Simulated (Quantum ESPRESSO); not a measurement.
# Collinear magnetic orders of MnAu2 with Quantum ESPRESSO, part 2 of 2

A self-consistent run ends on one state, which hangs on the start. Several orders of MnAu2 are started in Quantum ESPRESSO and their energies compared.

Quantum ESPRESSO 7.5; PBE; plane waves with GBRV 1.5 PBE potentials, no spin-orbit coupling.

So far, absolute magnetization (μB): step 2 (start 1: ferro +) 4.33.

## (3) Start 2: antiferro q=(1/2,1/2,1/2) +−

The cell is doubled to 6 atoms to hold this order. The wavevector q is in fractions of the reciprocal vectors of the crystal's primitive cell, as the cells of these inputs are built from it; moments change sign between cells as cos(2π q·R).

File pw.in:

```
&CONTROL
  calculation = 'scf'
  prefix = 'pwscf'
  outdir = './tmp'
  pseudo_dir = './pseudo'
  disk_io = 'nowf'
/
&SYSTEM
  ibrav = 0
  celldm(1) = 8
  nat = 6
  ntyp = 3
  ecutwfc = 40
  ecutrho = 280
  nbnd = 48
  occupations = 'smearing'
  smearing = 'fd'
  degauss = 0.00367493
  nspin = 2
  starting_magnetization(1) = 0.2333
  starting_magnetization(2) = -0.2333
  starting_magnetization(3) = 0
/
&ELECTRONS
  conv_thr = 1.2d-08
  electron_maxstep = 150
  mixing_beta = 0.3
/
ATOMIC_SPECIES
Mn1    54.9380 mn_pbe_v1.5.uspp.F.UPF
Mn2    54.9380 mn_pbe_v1.5.uspp.F.UPF
Au    196.9666 au_pbe_v1.uspp.F.UPF
CELL_PARAMETERS alat
  -0.8003547221493    0.8003547221493    2.0681433404558
   0.0000000000000    0.0000000000000    2.0681433404558
   0.0000000000000    0.8003547221493    0.0000000000000
ATOMIC_POSITIONS crystal
Mn1     0.0000000000    0.0000000000    0.0000000000
Mn2     0.5000000000    0.0000000000    0.0000000000
Au      0.0000000000    0.6603277800    0.0000000000
Au      0.5000000000    0.6603277800    0.0000000000
Au      0.0000000000    0.3396722200    0.0000000000
Au      0.5000000000    0.3396722200    0.0000000000
K_POINTS automatic
6 12 12 0 0 0
```

Command:

```sh
OMP_NUM_THREADS=1 mpirun -n 4 pw.x -nk 4 -in pw.in > pw.out
```

Log:

```text
[banner, memory and clock lines left out]
Program PWSCF v.7.5 starts

     Message from routine setup:
     using ibrav=0 with symmetry is DISCOURAGED, use correct ibrav instead

     bravais-lattice index     =            0
     lattice parameter (alat)  =       8.0000  a.u.
     unit-cell volume          =     678.2903 (a.u.)^3
     number of atoms/cell      =            6
     number of atomic types    =            3
     number of electrons       =        74.00
     number of Kohn-Sham states=           48
     kinetic-energy cutoff     =      40.0000  Ry
     charge density cutoff     =     280.0000  Ry
     scf convergence threshold =      1.2E-08
     mixing beta               =       0.3000
     number of iterations used =            8  plain     mixing
     Exchange-correlation= SLA  PW   PBE  PBE
                           (   1   4   3   4   0   0   0)

     celldm(1)=   8.000000  celldm(2)=   0.000000  celldm(3)=   0.000000
     celldm(4)=   0.000000  celldm(5)=   0.000000  celldm(6)=   0.000000

     crystal axes: (cart. coord. in units of alat)
               a(1) = (  -0.800355   0.800355   2.068143 )
               a(2) = (   0.000000   0.000000   2.068143 )
               a(3) = (   0.000000   0.800355   0.000000 )

     reciprocal axes: (cart. coord. in units 2 pi/alat)
               b(1) = ( -1.249446  0.000000  0.000000 )
               b(2) = (  1.249446 -0.000000  0.483525 )
               b(3) = (  1.249446  1.249446 -0.000000 )

     PseudoPot. # 1 for Mn read from file:
     mn_pbe_v1.5.uspp.F.UPF
     Pseudo is Ultrasoft + core correction, Zval = 15.0

     PseudoPot. # 2 for Mn read from file:
     mn_pbe_v1.5.uspp.F.UPF
     Pseudo is Ultrasoft + core correction, Zval = 15.0

     PseudoPot. # 3 for Au read from file:
     au_pbe_v1.uspp.F.UPF
     Pseudo is Ultrasoft + core correction, Zval = 11.0

     atomic species   valence    mass     pseudopotential
     Mn1              15.00    54.93800     Mn( 1.00)
     Mn2              15.00    54.93800     Mn( 1.00)
     Au               11.00   196.96660     Au( 1.00)

     Starting magnetic structure
     atomic species   magnetization
     Mn1             0.233
     Mn2            -0.233
     Au              0.000

     16 Sym. Ops., with inversion, found

   Cartesian axes

     site n.     atom                  positions (alat units)
         1        Mn1    tau(   1) = (   0.0000000   0.0000000   0.0000000  )
         2        Mn2    tau(   2) = (  -0.4001774   0.4001774   1.0340717  )
         3        Au     tau(   3) = (   0.0000000   0.0000000   1.3656525  )
         4        Au     tau(   4) = (  -0.4001774   0.4001774   2.3997242  )
         5        Au     tau(   5) = (   0.0000000   0.0000000   0.7024908  )
         6        Au     tau(   6) = (  -0.4001774   0.4001774   1.7365625  )

     number of k points=   100  Fermi-Dirac smearing, width (Ry)=  0.0037

     Number of k-points >= 100: set verbosity='high' to print them.

     Dense  grid:    53677 G-vectors     FFT dimensions: ( 108,  90,  36)

     Smooth grid:    23103 G-vectors     FFT dimensions: (  75,  72,  25)

     Check: negative core charge=   -0.000016
     Generating pointlists ...
     new r_m :   0.2706 (alat units)  2.1645 (a.u.) for type    1
     new r_m :   0.2706 (alat units)  2.1645 (a.u.) for type    2
     new r_m :   0.2706 (alat units)  2.1645 (a.u.) for type    3

     Initial potential from superposition of free atoms

     starting charge      72.9993, renormalised to      74.0000
     Starting wfcs are   62 randomized atomic wfcs

     Self-consistent Calculation

     iteration #  1     ecut=    40.00 Ry     beta= 0.30
     Davidson diagonalization with overlap
     ethr =  1.00E-02,  avg # of iterations =  2.2

     total energy              =    -882.02738730 Ry
     estimated scf accuracy    <       1.66662389 Ry

     total magnetization       =     0.00 Bohr mag/cell
     absolute magnetization    =     7.67 Bohr mag/cell

     iteration #  2     ecut=    40.00 Ry     beta= 0.30
     Davidson diagonalization with overlap
     ethr =  2.25E-03,  avg # of iterations =  2.0

     total energy              =    -882.24854175 Ry
     estimated scf accuracy    <       0.80090489 Ry

     total magnetization       =     0.00 Bohr mag/cell
     absolute magnetization    =     8.13 Bohr mag/cell

     [... further iterations left out ...]

     iteration # 13     ecut=    40.00 Ry     beta= 0.30
     Davidson diagonalization with overlap
     ethr =  1.36E-10,  avg # of iterations =  4.3

     negative rho (up, down):  1.425E-04 1.425E-04

     total energy              =    -882.41047015 Ry
     estimated scf accuracy    <       0.00000002 Ry

     total magnetization       =    -0.00 Bohr mag/cell
     absolute magnetization    =     8.80 Bohr mag/cell

     iteration # 14     ecut=    40.00 Ry     beta= 0.30
     Davidson diagonalization with overlap
     ethr =  2.39E-11,  avg # of iterations =  2.3

     negative rho (up, down):  1.425E-04 1.425E-04

     Magnetic moment per site  (integrated on atomic sphere of radius R)
     atom   1 (R=0.271)  charge= 13.5775  magn=  3.9876
     atom   2 (R=0.271)  charge= 13.5775  magn= -3.9876
     atom   3 (R=0.271)  charge=  9.1074  magn= -0.0533
     atom   4 (R=0.271)  charge=  9.1074  magn=  0.0533
     atom   5 (R=0.271)  charge=  9.1074  magn= -0.0533
     atom   6 (R=0.271)  charge=  9.1074  magn=  0.0533

     End of self-consistent calculation

     Number of k-points >= 100: set verbosity='high' to print the bands.

     the Fermi energy is    15.0537 ev

!    total energy              =    -882.41047015 Ry
     estimated scf accuracy    <          5.0E-09 Ry
     smearing contrib. (-TS)   =      -0.00145380 Ry
     internal energy E=F+TS    =    -882.40901636 Ry

     The total energy is F=E-TS. E is the sum of the following terms:
     one-electron contribution =    -193.92047316 Ry
     hartree contribution      =     163.89040228 Ry
     xc contribution           =    -302.32345872 Ry
     ewald contribution        =    -550.05548676 Ry

     total magnetization       =     0.00 Bohr mag/cell
     absolute magnetization    =     8.80 Bohr mag/cell

     convergence has been achieved in  14 iterations
```

Run time: 3.6 min. Hardware: 4 MPI ranks of Intel Xeon 6975P-C (Granite Rapids), shared host; peak memory 1.2 GiB.

Spin moment in the atom's sphere by atom:

| atom | spin moment in the atom's sphere (μB) |
| --- | --- |
| Mn1 | 3.99 |
| Mn2 | -3.99 |
| Au3 | -0.05 |
| Au4 | 0.05 |
| Au5 | -0.05 |
| Au6 | 0.05 |

Read from the output:

```
smearing term TS       : 0.01978 eV
magnetization          : 0 μB
absolute magnetization : 8.799 μB
final state            : antiferromagnetic
```

Spin density in the ab plane at fractional z = 0.000, with atoms of Mn and Au within 0.2 Å of it.

Ten even steps from '_' (-5.6 e/Å³) to '@' (5.6 e/Å³), each cell a mean:
```
@@@@**++++++==++++++======--____--======++======++++++**
**%%##++++++++++++++++======--..::================++++++
++++****++++++==++++++++========----======++========++++
++++++++++++++++==++++++++==================++========++
++++++++++++++++====++++++++================++++========
==++++++++++++++++==++++++++++================++========
======++++++++++++====++++++++++++============++++======
========++++++++++======++++++++++++==========++++++====
============++============++++++++++++++==++++++++++++==
============================++++++++++++++++++++++++++++
++============++==============++++++++++++==++++++++++++
++++==========++++++++++========++++++++++==========++++
++++++++========++++++++++==========++++++++==========++
++++++++++++++++++++++++++++============================
==++++++++++++++++++++++++++++==========================
====++++++++========++++++++++++========++++++++========
======++++============++++++++++++====++++++++++++======
========++++==============++++++++++====++++++++++++++==
==========++================++++++++++==++++++++++++++++
++========++++================++++++++====++++++++++++++
++++========++========--========++++++++==++++++++**++++
++++++========++======--::--======++++++++==++++++**##**
**++++++================..__--======++++++++++++++++%%@@
@@**++++++======++======--____--======++++++==++++++**@@
```
Columns run along a (10.0 Å), rows up along b (8.8 Å). Atoms in or near the plane, at fractional coordinates: Mn at (0.00, 0.00), Mn at (0.50, 0.00), Au at (0.00, 0.66), Au at (0.50, 0.66), Au at (0.00, 0.34), Au at (0.50, 0.34).

Valence density in the ab plane at fractional z = 0.000, with atoms of Mn and Au within 0.2 Å of it. It is the smooth field of the valence electrons, not physical close to the nuclei.

Values in e/Å³, 13 rows by 16 columns, each cell a mean:
```
14  8  0  0  0  0  0  3 14  8  0  0  0  0  0  3
 1  5  2  0  0  1  1  0  1  5  2  0  0  1  1  0
 0  0  1  0  0  1  2  1  0  0  1  0  0  1  2  1
 2  0  0  0  0  0  2  4  2  0  0  0  0  0  2  4
 4  2  0  0  0  0  1  3  4  2  0  0  0  0  1  3
 2  3  1  0  0  1  1  1  2  3  1  0  0  1  1  1
 0  1  2  1  0  1  2  1  0  1  2  1  0  1  2  1
 2  0  1  1  0  1  2  3  2  0  1  1  0  1  2  3
 4  2  0  0  0  0  1  3  4  2  0  0  0  0  1  3
 3  3  1  0  0  0  0  1  3  3  1  0  0  0  0  1
 1  2  2  1  0  1  1  0  1  2  2  1  0  1  1  0
 1  0  1  1  0  1  6  6  1  0  1  1  0  1  6  6
 9  1  0  0  0  0  2 14  9  1  0  0  0  0  2 14
```
Columns run along a (10.0 Å), rows up along b (8.8 Å). Atoms in or near the plane, at fractional coordinates: Mn at (0.00, 0.00), Mn at (0.50, 0.00), Au at (0.00, 0.66), Au at (0.50, 0.66), Au at (0.00, 0.34), Au at (0.50, 0.34).

## (4) Run 3, typed as antiferro q=(0,1/2,0) +−

The cell is doubled to 6 atoms to hold this order.

File pw.in:

```
&CONTROL
  calculation = 'scf'
  prefix = 'pwscf'
  outdir = './tmp'
  pseudo_dir = './pseudo'
  disk_io = 'nowf'
/
&SYSTEM
  ibrav = 0
  celldm(1) = 8
  nat = 6
  ntyp = 3
  ecutwfc = 40
  ecutrho = 280
  nbnd = 48
  occupations = 'smearing'
  smearing = 'fd'
  degauss = 0.00367493
  nspin = 2
  starting_magnetization(1) = 0.2333
  starting_magnetization(2) = -0.2333
  starting_magnetization(3) = 0
/
&ELECTRONS
  conv_thr = 1.2d-08
  electron_maxstep = 150
  mixing_beta = 0.3
/
ATOMIC_SPECIES
Mn1    54.9380 mn_pbe_v1.5.uspp.F.UPF
Mn2    54.9380 mn_pbe_v1.5.uspp.F.UPF
Au    196.9666 au_pbe_v1.uspp.F.UPF
CELL_PARAMETERS alat
  -0.4001773610746    0.4001773610746    1.0340716702279
   0.8003547221493   -0.8003547221493    2.0681433404558
   0.4001773610746    0.4001773610746   -1.0340716702279
ATOMIC_POSITIONS crystal
Mn1     0.0000000000    0.0000000000    0.0000000000
Mn2     0.0000000000    0.5000000000    0.0000000000
Au      0.6603277800    0.3301638900    0.0000000000
Au      0.6603277800    0.8301638900    0.0000000000
Au      0.3396722200    0.1698361100    0.0000000000
Au      0.3396722200    0.6698361100    0.0000000000
K_POINTS automatic
12 6 12 0 0 0
```

Log:

```text
     [... lines left out ...]
Program PWSCF v.7.5 starts
     [... lines left out ...]
     number of atoms/cell      =            6
     [... lines left out ...]
     number of electrons       =        74.00
     number of Kohn-Sham states=           48
     kinetic-energy cutoff     =      40.0000  Ry
     charge density cutoff     =     280.0000  Ry
     scf convergence threshold =      1.2E-08
     [... lines left out ...]
      4 Sym. Ops., with inversion, found
     [... lines left out ...]
     number of k points=   242  Fermi-Dirac smearing, width (Ry)=  0.0037
     [... lines left out ...]
     iteration # 13     ecut=    40.00 Ry     beta= 0.30
     [... lines left out ...]
     Magnetic moment per site  (integrated on atomic sphere of radius R)
     atom   1 (R=0.271)  charge= 13.5791  magn=  3.9545
     atom   2 (R=0.271)  charge= 13.5791  magn= -3.9545
     atom   3 (R=0.271)  charge=  9.1064  magn= -0.0176
     atom   4 (R=0.271)  charge=  9.1064  magn=  0.0176
     atom   5 (R=0.271)  charge=  9.1064  magn=  0.0176
     atom   6 (R=0.271)  charge=  9.1064  magn= -0.0176
     [... lines left out ...]
     the Fermi energy is    15.0524 ev
!    total energy              =    -882.40257650 Ry
     estimated scf accuracy    <          9.6E-09 Ry
     smearing contrib. (-TS)   =      -0.00217042 Ry
     [... lines left out ...]
     total magnetization       =     0.00 Bohr mag/cell
     absolute magnetization    =     8.60 Bohr mag/cell
     convergence has been achieved in  13 iterations
```

Run time: 8.4 min. Hardware: 4 MPI ranks; peak memory 1.8 GiB.

Spin moment in the atom's sphere by atom:

| atom | spin moment in the atom's sphere (μB) |
| --- | --- |
| Mn1 | 3.95 |
| Mn2 | -3.95 |
| Au3 | -0.02 |
| Au4 | 0.02 |
| Au5 | 0.02 |
| Au6 | -0.02 |

This step gave:

```
smearing term TS       : 0.02953 eV
magnetization          : 0 μB
absolute magnetization : 8.596 μB
final state            : antiferromagnetic
```

## (5) Run 4, typed as antiferro q=(0,0,1/2) +−

This order needs a doubled cell of 6 atoms.

File pw.in:

```
&CONTROL
  calculation = 'scf'
  prefix = 'pwscf'
  outdir = './tmp'
  pseudo_dir = './pseudo'
  disk_io = 'nowf'
/
&SYSTEM
  ibrav = 0
  celldm(1) = 8
  nat = 6
  ntyp = 3
  ecutwfc = 40
  ecutrho = 280
  nbnd = 48
  occupations = 'smearing'
  smearing = 'fd'
  degauss = 0.00367493
  nspin = 2
  starting_magnetization(1) = 0.2333
  starting_magnetization(2) = -0.2333
  starting_magnetization(3) = 0
/
&ELECTRONS
  conv_thr = 1.2d-08
  electron_maxstep = 150
  mixing_beta = 0.3
/
ATOMIC_SPECIES
Mn1    54.9380 mn_pbe_v1.5.uspp.F.UPF
Mn2    54.9380 mn_pbe_v1.5.uspp.F.UPF
Au    196.9666 au_pbe_v1.uspp.F.UPF
CELL_PARAMETERS alat
  -0.4001773610746    0.4001773610746    1.0340716702279
   0.4001773610746   -0.4001773610746    1.0340716702279
   0.8003547221493    0.8003547221493   -2.0681433404558
ATOMIC_POSITIONS crystal
Mn1     0.0000000000    0.0000000000    0.0000000000
Mn2     0.0000000000    0.0000000000    0.5000000000
Au      0.6603277800    0.6603277800    0.0000000000
Au      0.6603277800    0.6603277800    0.5000000000
Au      0.3396722200    0.3396722200    0.0000000000
Au      0.3396722200    0.3396722200    0.5000000000
K_POINTS automatic
12 12 6 0 0 0
```

Log:

```text
     [... lines left out ...]
Program PWSCF v.7.5 starts
     [... lines left out ...]
     number of atoms/cell      =            6
     [... lines left out ...]
     number of electrons       =        74.00
     number of Kohn-Sham states=           48
     kinetic-energy cutoff     =      40.0000  Ry
     charge density cutoff     =     280.0000  Ry
     scf convergence threshold =      1.2E-08
     [... lines left out ...]
      8 Sym. Ops., with inversion, found
     [... lines left out ...]
     number of k points=   154  Fermi-Dirac smearing, width (Ry)=  0.0037
     [... lines left out ...]
     iteration # 14     ecut=    40.00 Ry     beta= 0.30
     [... lines left out ...]
     Magnetic moment per site  (integrated on atomic sphere of radius R)
     atom   1 (R=0.271)  charge= 13.5789  magn=  3.9677
     atom   2 (R=0.271)  charge= 13.5789  magn= -3.9677
     atom   3 (R=0.271)  charge=  9.1079  magn= -0.0019
     atom   4 (R=0.271)  charge=  9.1079  magn=  0.0019
     atom   5 (R=0.271)  charge=  9.1079  magn= -0.0019
     atom   6 (R=0.271)  charge=  9.1079  magn=  0.0019
     [... lines left out ...]
     the Fermi energy is    14.9835 ev
!    total energy              =    -882.39827730 Ry
     estimated scf accuracy    <          2.8E-09 Ry
     smearing contrib. (-TS)   =      -0.00209776 Ry
     [... lines left out ...]
     total magnetization       =     0.00 Bohr mag/cell
     absolute magnetization    =     8.54 Bohr mag/cell
     convergence has been achieved in  14 iterations
```

Wall time 5.1 min (4 MPI ranks); peak memory 1.3 GiB.

Numbers from this step:

```yaml
smearing_term_ts: 0.02854 eV
magnetization: 0 μB
absolute_magnetization: 8.545 μB
final_state: antiferromagnetic
largest_moment: 3.968 μB
```

## (6) Start 5: no spin polarisation

File pw.in:

```
&CONTROL
  calculation = 'scf'
  prefix = 'pwscf'
  outdir = './tmp'
  pseudo_dir = './pseudo'
  disk_io = 'nowf'
/
&SYSTEM
  ibrav = 0
  celldm(1) = 8
  nat = 3
  ntyp = 2
  ecutwfc = 40
  ecutrho = 280
  nbnd = 26
  occupations = 'smearing'
  smearing = 'fd'
  degauss = 0.00367493
/
&ELECTRONS
  conv_thr = 6d-09
  electron_maxstep = 150
  mixing_beta = 0.3
/
ATOMIC_SPECIES
Mn     54.9380 mn_pbe_v1.5.uspp.F.UPF
Au    196.9666 au_pbe_v1.uspp.F.UPF
CELL_PARAMETERS alat
  -0.4001773610746    0.4001773610746    1.0340716702279
   0.4001773610746   -0.4001773610746    1.0340716702279
   0.4001773610746    0.4001773610746   -1.0340716702279
ATOMIC_POSITIONS crystal
Mn      0.0000000000    0.0000000000    0.0000000000
Au      0.6603277800    0.6603277800    0.0000000000
Au      0.3396722200    0.3396722200    0.0000000000
K_POINTS automatic
12 12 12 0 0 0
```

Log:

```text
     [... lines left out ...]
Program PWSCF v.7.5 starts
     [... lines left out ...]
     number of atoms/cell      =            3
     [... lines left out ...]
     number of electrons       =        37.00
     number of Kohn-Sham states=           26
     kinetic-energy cutoff     =      40.0000  Ry
     charge density cutoff     =     280.0000  Ry
     scf convergence threshold =      6.0E-09
     [... lines left out ...]
     16 Sym. Ops., with inversion, found
     [... lines left out ...]
     number of k points=   163  Fermi-Dirac smearing, width (Ry)=  0.0037
     [... lines left out ...]
     iteration # 15     ecut=    40.00 Ry     beta= 0.30
     [... lines left out ...]
     the Fermi energy is    14.6041 ev
!    total energy              =    -441.06255852 Ry
     estimated scf accuracy    <          6.0E-10 Ry
     smearing contrib. (-TS)   =      -0.00584998 Ry
     [... lines left out ...]
     convergence has been achieved in  15 iterations
```

The job ended after 43 s (4 MPI ranks; peak memory 0.49 GiB).

Read from the output:

* smearing term TS: 0.07959 eV
* final state: non-magnetic (no spin polarisation)

## (7) Energies of the orders

An order is kept where moments of 0.15 μB or more survive with the typed signs; meshes match where a doubled cell samples the same k points as the first cell.

Orders:

| start | final state | typed order kept | energy over the lowest (meV a seeded atom) | largest site moment (μB) | net moment (μB a cell of the first run) | mesh matched | CPU time (s) |
| --- | --- | --- | --- | --- | --- | --- | --- |
| ferro + | ferromagnetic | yes | 0 | 3.907 | 4.033 | yes | 303 |
| antiferro q=(1/2,1/2,1/2) +- | antiferromagnetic | yes | 84.01 | 3.988 | 0 | yes | 865.9 |
| antiferro q=(0,1/2,0) +- | antiferromagnetic | yes | 137.7 | 3.954 | 0 | yes | 2021 |
| antiferro q=(0,0,1/2) +- | antiferromagnetic | yes | 167 | 3.968 | 0 | yes | 1222 |
| no spin polarisation | non-magnetic | - | 2025 | 0 | 0 | yes | 171.4 |

## (8) What came out

```
lowest state found      : ferromagnetic (from ferro +)
largest site moment     : 3.91 μB
next state with moments : antiferromagnetic, 84.0 meV a seeded atom higher
state without moments   : 2025 meV a seeded atom higher
```

In words: Forming the moments gains more than four times the spread of the orders, as local moments do. This is the lowest of 5 collinear or spinless starts, no proof of the ground state.

[Logs and program files are shortened in this print: banners, set-up blocks, solver, clock and traceback lines can be left out without a mark of their own.]

[Logs are printed without paths, hosts, clocks, repeated set-up lines and the standing remarks that a program may print on its own settings, such as how far it seeks lower states.]

[Hosts, paths, dates, database ids (printed as entryN), source tags and the programs' standing remarks are cut or masked in the printed files.]

[Where a cell is said to come from a database of computed structures, the database is the Materials Project.]
